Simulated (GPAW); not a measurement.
# Near-edge structure at the Mg K edge of Mg on a Li site in LiB, part 3 of 3

What would an atomic-resolution core-loss or X-ray measurement see at and around this defect? System: Mg on a Li site in LiB.

GPAW 26.7.0; X-ray absorption from dipole matrix elements to empty bands, plane-wave PAW LDA.

So far. Step 5 (Spectrum with XCH, Mg atom 13): Main maxima below 23 eV (height): 2.9 eV (1.68), 4.2 eV (1.64), 11.2 eV (1.87) and 20.3 eV (0.63). A K edge sees empty p states on the absorber. Step 5 (Spectrum with XCH, Mg atom 13): The total-energy difference is 1295.00 eV. The tabulated edge of the element is 1303 eV. The functional leaves an error in such absolute values: in the free atom LDA prices this hole 6.5 eV below PBE (computed apart), and PBE is itself good to a few eV.

## Step 7: Spectrum with XCH, B atom 4

The holes are 6.9 Å apart. The excited electron is kept in the cell, where it fills the lowest empty states and screens the hole. After the field has converged, empty bands are computed with the density fixed and the dipole matrix elements are summed.

The absorber has 2 B at 1.55 Å (linear; 2.3 Å from the defect atom).

Contents of xas.py:

```python
import numpy as np
from ase import Atoms
from ase.parallel import parprint, paropen
from gpaw import GPAW, PW, FermiDirac, Mixer, MixerDif, setup_paths
from gpaw.test import gen
setup_paths.insert(0, '.')
gen('B', name='fch1s', xcname='LDA', corehole=(1, 0, 1), write_xml=True)
from gpaw.mpi import world
world.barrier()

atoms = Atoms('B12MgLi11',
    cell=[[0, -6.94501075, 0],
     [6.01455574, -3.47250537, 0],
     [-2.00485191, 3.47250537, 6.19076044]],
    scaled_positions=[[0.1255091, 0.1244909, 0.375],
     [0.4578243, 0.4583333, 0.375],
     [0.2916666, 0.2934802, 0.875],
     [0.7916667, 0.7921757, 0.375],
     [0.6268135, 0.6231865, 0.875],
     [0.9565198, 0.9583334, 0.875],
     [0.0327764, 0.0501146, 0.1248815],
     [0.3834479, 0.3753239, 0.1248815],
     [0.1998854, 0.2172236, 0.6251184],
     [0.7086572, 0.6994431, 0.1248815],
     [0.5505569, 0.5413428, 0.6251185],
     [0.8746761, 0.8665521, 0.6251185],
     [0.7916666, 0.4583334, 0.375],
     [0.1256761, 0.7923427, 0.3770282],
     [0.957361, 0.6240277, 0.872083],
     [0.4576573, 0.1243239, 0.3729718],
     [0.2916666, 0.9583333, 0.875],
     [0.6259723, 0.292639, 0.877917],
     [0.7046415, 0.0262375, 0.1142927],
     [0.0500804, 0.3713082, 0.1142927],
     [0.8786918, 0.1999196, 0.6357073],
     [0.3595708, 0.7167471, 0.1142927],
     [0.2237625, 0.5453585, 0.6357073],
     [0.533253, 0.8904292, 0.6357073]],
    magmoms=[0.0, 0.0, 0.0, 0.0, 0.0, 0.0, 0.0, 0.0, 0.0, 0.0, 0.0, 0.0, 0.5, 0.0, 0.0, 0.0, 0.0, 0.0, 0.0, 0.0, 0.0, 0.0, 0.0, 0.0],
    pbc=True)
atoms.calc = calc = GPAW(legacy_gpaw=True, mode=PW(450), xc='LDA', setups={3: 'fch1s'},
    kpts={'size': (3, 3, 3), 'gamma': True}, occupations=FermiDirac(0.1),
    charge=-1, mixer=MixerDif(0.05, 8, 50), maxiter=150,
    convergence={'density': 0.0001}, txt='scf.txt')
energy = atoms.get_potential_energy() + calc.get_reference_energy()
ef = calc.get_fermi_level()
out = dict(energy=energy, fermi=ef, forces=atoms.get_forces().tolist(), magmoms=atoms.get_magnetic_moments().tolist())
parprint(f'all-electron energy {energy:.4f} eV, Fermi level {ef:.4f} eV')
ev = np.array([[calc.get_eigenvalues(k, s) for k in range(len(calc.get_ibz_k_points()))] for s in range(calc.get_number_of_spins())])
out['homo'], out['lumo'], out['counts'] = ev[ev < ef].max(), ev[ev > ef].min(), sorted(set((ev < ef).sum((0, 2)).tolist()))
out['filled'] = (ev[:, 0] < ef).sum(1).tolist()

from ase.units import Ha
from gpaw.xas import dipole_matrix_elements
nb = int(calc.get_number_of_electrons() / 2) + 122
top, nb = nb, nb + 8 + nb // 12
nscf = calc.fixed_density(kpts={'size': (3, 3, 3), 'gamma': True}, nbands=nb,
    convergence={'bands': top, 'eigenstates': 1e-5}, maxiter=60, txt='nscf.txt')
cell = atoms.cell.array
ops = [cell.T @ U.T @ np.linalg.inv(cell.T) for U in nscf.wfs.kd.symmetry.op_scc]
E = np.arange(-6, 28, 0.1)
fwhm = np.interp(E, [4, 25], [0.9, 3.5])
Y, X, zero, highest = 0, 0, 1e9, 1e9
for spin in range(nscf.get_number_of_spins()):
    wfs = nscf.wfs
    A = dipole_matrix_elements(wfs.setups[3])
    eps = np.zeros((wfs.kd.nibzkpts, nb))
    d = np.zeros((3, A.shape[1], wfs.kd.nibzkpts, nb), complex)
    for kpt in wfs.kpt_u:
        if kpt.s == spin and 3 in kpt.P_ani:
            eps[kpt.k] = kpt.eps_n * Ha
            d[:, :, kpt.k] = (kpt.weight * wfs.nspins / 2) ** 0.5 * np.inner(A, kpt.P_ani[3])
    world.sum(eps)
    world.sum(d)
    T = np.einsum('amkn,bmkn->abkn', d, d.conj()).real
    T = sum(np.einsum('ai,ijkn,bj->abkn', R, T, R) for R in ops) / len(ops)
    empty = eps > ef
    zero, highest = min(zero, eps[empty].min()), min(highest, eps[:, top - 1].min())
    lines = [(eps, T, empty)] if spin == 0 else lines + [(eps, T, empty)]
for eps, T, empty in lines:
    f = np.einsum('aakn->akn', T).reshape(3, -1)
    x = eps.ravel() - zero
    w = np.interp(x, E, fwhm) / 2.35482
    g = np.exp(-0.5 * ((E[:, None] - x) / w) ** 2) / (w * (2 * np.pi) ** 0.5)
    Y = Y + (f * empty.ravel()) @ g.T
    X = X + (f * ~empty.ravel()) @ g.T
out.update(E=E.round(2).tolist(), xas=Y.tolist(), xes=X.tolist(), zero=zero, valid=highest - zero, nk=len(eps), nb=nb)
for i in range(0, len(E), 10):
    parprint(f'{E[i]:7.2f}', *(f'{v:10.3e}' for v in Y[:, i]))
import json
with paropen('out.json', 'w') as f:
    json.dump(out, f)
```

Command:

```
$ OMP_NUM_THREADS=1 mpirun -n 4 gpaw python xas.py
```

Numbers of over 12 decimals in the logs are rounded to 6 here.

The log of the run:

```text
Input parameters:
  charge: -1
  convergence: {density: 0.0001}
  kpts: {gamma: True,
         size: (3, 3, 3)}
  maxiter: 150
  mixer: {backend: pulay,
          beta: 0.05,
          method: difference,
          nmaxold: 8,
          weight: 50}
  mode: {ecut: 450.000000,
         name: pw}
  occupations: {fixmagmom: False,
                name: fermi-dirac,
                width: 0.1}
  setups: {3: fch1s}

[...]
2s:      -0.864526    -0.865247
2p:      -0.653666    -0.654690
*d:                   -0.075592
*f:                   -0.015154
-------------------------------
all-electron energy -15506.9993 eV, Fermi level 4.0603 eV
  -6.00  8.636e-59  1.808e-58  1.091e-59
  -5.00  2.346e-42  4.286e-42  2.845e-43
  -4.00  7.275e-29  1.122e-28  8.300e-30
  -3.00  2.617e-18  3.339e-18  2.740e-19
[...]
26.00  4.077e-04  4.199e-04  1.400e-03
  27.00  4.033e-04  4.108e-04  1.183e-03
[key lines of the parts left out:]
Converged after 19 iterations.
Dipole moment: (0.762529, -1.776137, -0.710013) |e|*Ang
Free energy:   -137.602336
Fermi level: 4.06032
```

It took 3.8 min on 4 MPI ranks of Arm Neoverse V2, shared host; peak memory 0.66 GiB.

The B K spectrum, B atom 4, excited-electron core hole (neutral cell) (energy from the lowest empty level; intensity scaled to a mean of 1 over the first 20 eV):

```csv
E (eV),isotropic,ε ∥ x,ε ∥ y,ε ∥ z
-2.0,0.00,0.00,0.00,0.00
-1.0,0.00,0.01,0.01,0.00
0.0,0.51,0.75,0.72,0.04
1.0,0.77,1.12,1.12,0.08
2.0,0.83,1.28,1.10,0.10
3.0,1.31,1.61,1.77,0.55
4.0,1.74,2.05,2.24,0.92
5.0,1.38,1.66,1.67,0.81
6.0,1.27,1.53,1.48,0.80
7.0,1.41,1.48,1.41,1.35
8.0,1.29,1.18,1.26,1.44
9.0,0.73,0.70,0.73,0.74
10.0,0.68,0.80,0.76,0.48
11.0,0.91,1.02,1.02,0.70
12.0,0.85,0.79,0.85,0.90
13.0,0.73,0.68,0.67,0.83
14.0,0.61,0.62,0.59,0.61
15.0,0.61,0.58,0.57,0.68
16.0,0.75,0.61,0.62,1.03
17.0,0.97,0.78,0.78,1.36
18.0,1.12,0.98,0.93,1.45
19.0,1.14,1.05,0.95,1.40
20.0,1.10,1.02,0.91,1.38
21.0,1.03,0.92,0.83,1.34
22.0,0.92,0.77,0.71,1.28
23.0,0.84,0.61,0.58,1.33
24.0,0.84,0.51,0.51,1.52
```

Main maxima below 23 eV (height): 0.7 eV (0.80), 4.0 eV (1.74), 7.3 eV (1.42), 11.2 eV (0.93) and 18.6 eV (1.14). 

The total-energy difference is 184.23 eV. The functional leaves an error in such absolute values: in the free atom LDA prices this hole 2.2 eV below PBE (computed apart), and PBE is itself good to a few eV.

## Step 8: Spectrum with XCH, B atom 6

The holes are 6.9 Å apart. The excited electron is kept in the cell, where it fills the lowest empty states and screens the hole. After the field has converged, empty bands are computed with the density fixed and the dipole matrix elements are summed.

The absorber has 2 B at 1.55 Å (linear; 3.9 Å from the defect atom).

Edit xas.py of step 7 so:

```diff
@@ -40,3 +40,3 @@
     pbc=True)
-atoms.calc = calc = GPAW(legacy_gpaw=True, mode=PW(450), xc='LDA', setups={3: 'fch1s'},
+atoms.calc = calc = GPAW(legacy_gpaw=True, mode=PW(450), xc='LDA', setups={5: 'fch1s'},
     kpts={'size': (3, 3, 3), 'gamma': True}, occupations=FermiDirac(0.1),
@@ -65,3 +65,3 @@
     wfs = nscf.wfs
-    A = dipole_matrix_elements(wfs.setups[3])
+    A = dipole_matrix_elements(wfs.setups[5])
     eps = np.zeros((wfs.kd.nibzkpts, nb))
@@ -69,5 +69,5 @@
     for kpt in wfs.kpt_u:
-        if kpt.s == spin and 3 in kpt.P_ani:
+        if kpt.s == spin and 5 in kpt.P_ani:
             eps[kpt.k] = kpt.eps_n * Ha
-            d[:, :, kpt.k] = (kpt.weight * wfs.nspins / 2) ** 0.5 * np.inner(A, kpt.P_ani[3])
+            d[:, :, kpt.k] = (kpt.weight * wfs.nspins / 2) ** 0.5 * np.inner(A, kpt.P_ani[5])
     world.sum(eps)
```

The log of the run:

```text
Input parameters:
  charge: -1
  convergence: {density: 0.0001}
  kpts: {gamma: True,
         size: (3, 3, 3)}
  maxiter: 150
  mixer: {backend: pulay,
          beta: 0.05,
          method: difference,
          nmaxold: 8,
          weight: 50}
  mode: {ecut: 450.000000,
         name: pw}
  occupations: {fixmagmom: False,
                name: fermi-dirac,
                width: 0.1}
  setups: {5: fch1s}

[...]
2s:      -0.864526    -0.865247
2p:      -0.653666    -0.654690
*d:                   -0.075592
*f:                   -0.015154
-------------------------------
all-electron energy -15507.0767 eV, Fermi level 4.0555 eV
  -6.00  2.520e-58  2.346e-58  1.375e-59
  -5.00  5.920e-42  5.410e-42  3.154e-43
  -4.00  1.536e-28  1.363e-28  7.847e-30
  -3.00  4.529e-18  3.857e-18  2.163e-19
[...]
26.00  4.417e-04  4.448e-04  1.383e-03
  27.00  3.943e-04  4.071e-04  1.184e-03
[key lines of the parts left out:]
Converged after 19 iterations.
Dipole moment: (2.004913, -3.923920, -0.834278) |e|*Ang
Free energy:   -137.679885
Fermi level: 4.05551
```

Elapsed: 3.8 min, on 4 MPI ranks; peak memory 0.66 GiB.

The B K spectrum, B atom 6, excited-electron core hole (neutral cell) (energy from the lowest empty level; intensity scaled to a mean of 1 over the first 20 eV):

```csv
E (eV),isotropic,ε ∥ x,ε ∥ y,ε ∥ z
-2.0,0.00,0.00,0.00,0.00
-1.0,0.01,0.01,0.01,0.00
0.0,0.51,0.79,0.71,0.03
1.0,0.73,0.99,1.14,0.07
2.0,0.64,0.88,0.91,0.14
3.0,1.28,1.71,1.67,0.46
4.0,1.64,2.03,2.04,0.84
5.0,1.55,1.84,2.00,0.81
6.0,1.48,1.71,1.86,0.87
7.0,1.55,1.57,1.55,1.51
8.0,1.35,1.46,1.34,1.24
9.0,0.79,0.84,0.77,0.75
10.0,0.73,0.78,0.84,0.56
11.0,1.00,1.10,1.13,0.76
12.0,0.98,1.04,0.95,0.94
13.0,0.78,0.76,0.70,0.88
14.0,0.58,0.56,0.54,0.65
15.0,0.55,0.51,0.50,0.66
16.0,0.66,0.52,0.51,0.95
17.0,0.84,0.62,0.61,1.29
18.0,0.98,0.78,0.75,1.42
19.0,1.03,0.87,0.84,1.39
20.0,1.04,0.87,0.88,1.37
21.0,0.99,0.78,0.84,1.36
22.0,0.91,0.66,0.73,1.34
23.0,0.88,0.59,0.64,1.42
24.0,0.91,0.57,0.58,1.59
```

Main maxima below 23 eV (height): 0.6 eV (0.78), 4.3 eV (1.70), 7.1 eV (1.55), 11.4 eV (1.04) and 19.7 eV (1.04). 

The total-energy difference is 184.15 eV.

## Step 9: The sites side by side

```csv
atom,surroundings,onset shift (eV),energy of the highest intensity below 16 eV
4,2 B at 1.55 Å (linear; 2.3 Å from the defect atom),+0.00,4.0
6,2 B at 1.55 Å (linear; 3.9 Å from the defect atom),-0.08,4.3
```

On one energy scale, from the first site's zero:

```csv
E (eV),atom 4,atom 6
-2.0,0.00,0.00
-1.0,0.00,0.01
0.0,0.51,0.58
1.0,0.77,0.71
2.0,0.83,0.67
3.0,1.31,1.30
4.0,1.74,1.66
5.0,1.38,1.54
6.0,1.27,1.48
7.0,1.41,1.55
8.0,1.29,1.31
9.0,0.73,0.76
10.0,0.68,0.74
11.0,0.91,1.01
12.0,0.85,0.96
13.0,0.73,0.76
14.0,0.61,0.57
15.0,0.61,0.56
16.0,0.75,0.67
17.0,0.97,0.86
18.0,1.12,0.99
19.0,1.14,1.04
20.0,1.10,1.04
21.0,1.03,0.99
22.0,0.92,0.90
23.0,0.84,0.88
24.0,0.84,0.92
```

## Step 10: Summary of results

| Property | Result |
| --- | --- |
| absorber and edge | Mg K, atom 13 of the ground-state input (counted from 1) |
| surroundings | 3 B at 2.32 Å (trigonal planar; the defect atom itself) |
| highest intensity below 16 eV | 11.2 eV above the zero, height 1.87 |
| photon energy of the zero (spin-polarised hole, raw) | 1295.0 eV (LDA puts this hole about 6 eV below PBE, itself good to a few eV) |

In words: The Mg K edge of atom 13, with 3 B at 2.32 Å (trigonal planar; the defect atom itself), has its highest intensity of the first 16 eV at 11.2 eV above the zero, near 1306 eV in photon energy (LDA puts this hole about 6 eV below PBE, itself good to a few eV), 1.9 times the mean level of the first 20 eV (Gaussian full width 0.9 eV up to 4 eV, rising linearly to 3.5 eV at 25 eV). The B K spectra of the 2 sites differ in shape by up to 9 % r.m.s. after the best shift, and their zeros spread over 0.08 eV. At the Mg K edge of atom 13 polarisation matters most near 9.2 eV, where the curves differ by 1.6 on this scale. The hole lies in one spin channel, while the script sums the empty states of both and takes the lower zero; where the two channels are split, this blurs and shifts the curve. The starting moments shrank to 0.00 μB or less, so this is hardly a magnetic state. In so small a cell the defects form an ordered array, and no site is far from one. The mesh is coarse (0.37 Å⁻¹ between points), so small maxima may be mesh ripples. Lifetime broadening is put in by hand, and intensities beyond about 20 eV depend on it and on the partial waves; weight that the partial waves miss at high energy is lost.

[Banner, clock and machine lines of the logs are left out without a mark of their own.]

[Logs are printed without paths, hosts, clocks, repeated set-up lines and the standing remarks that a program may print on its own settings, such as how far it seeks lower states.]

[Hosts, paths, dates, database ids (printed as entryN), source tags and the programs' standing remarks are cut or masked in the printed files.]

[Lists of maxima count a maximum above −3 eV only where it reaches 4 % of the highest in the window and stands out from its surroundings by 2 % of it (1.5 % where it reaches 55 %); shoulders and weaker maxima are passed over, and of the rest the first, up to two pre-edge ones and the few strongest are named.]
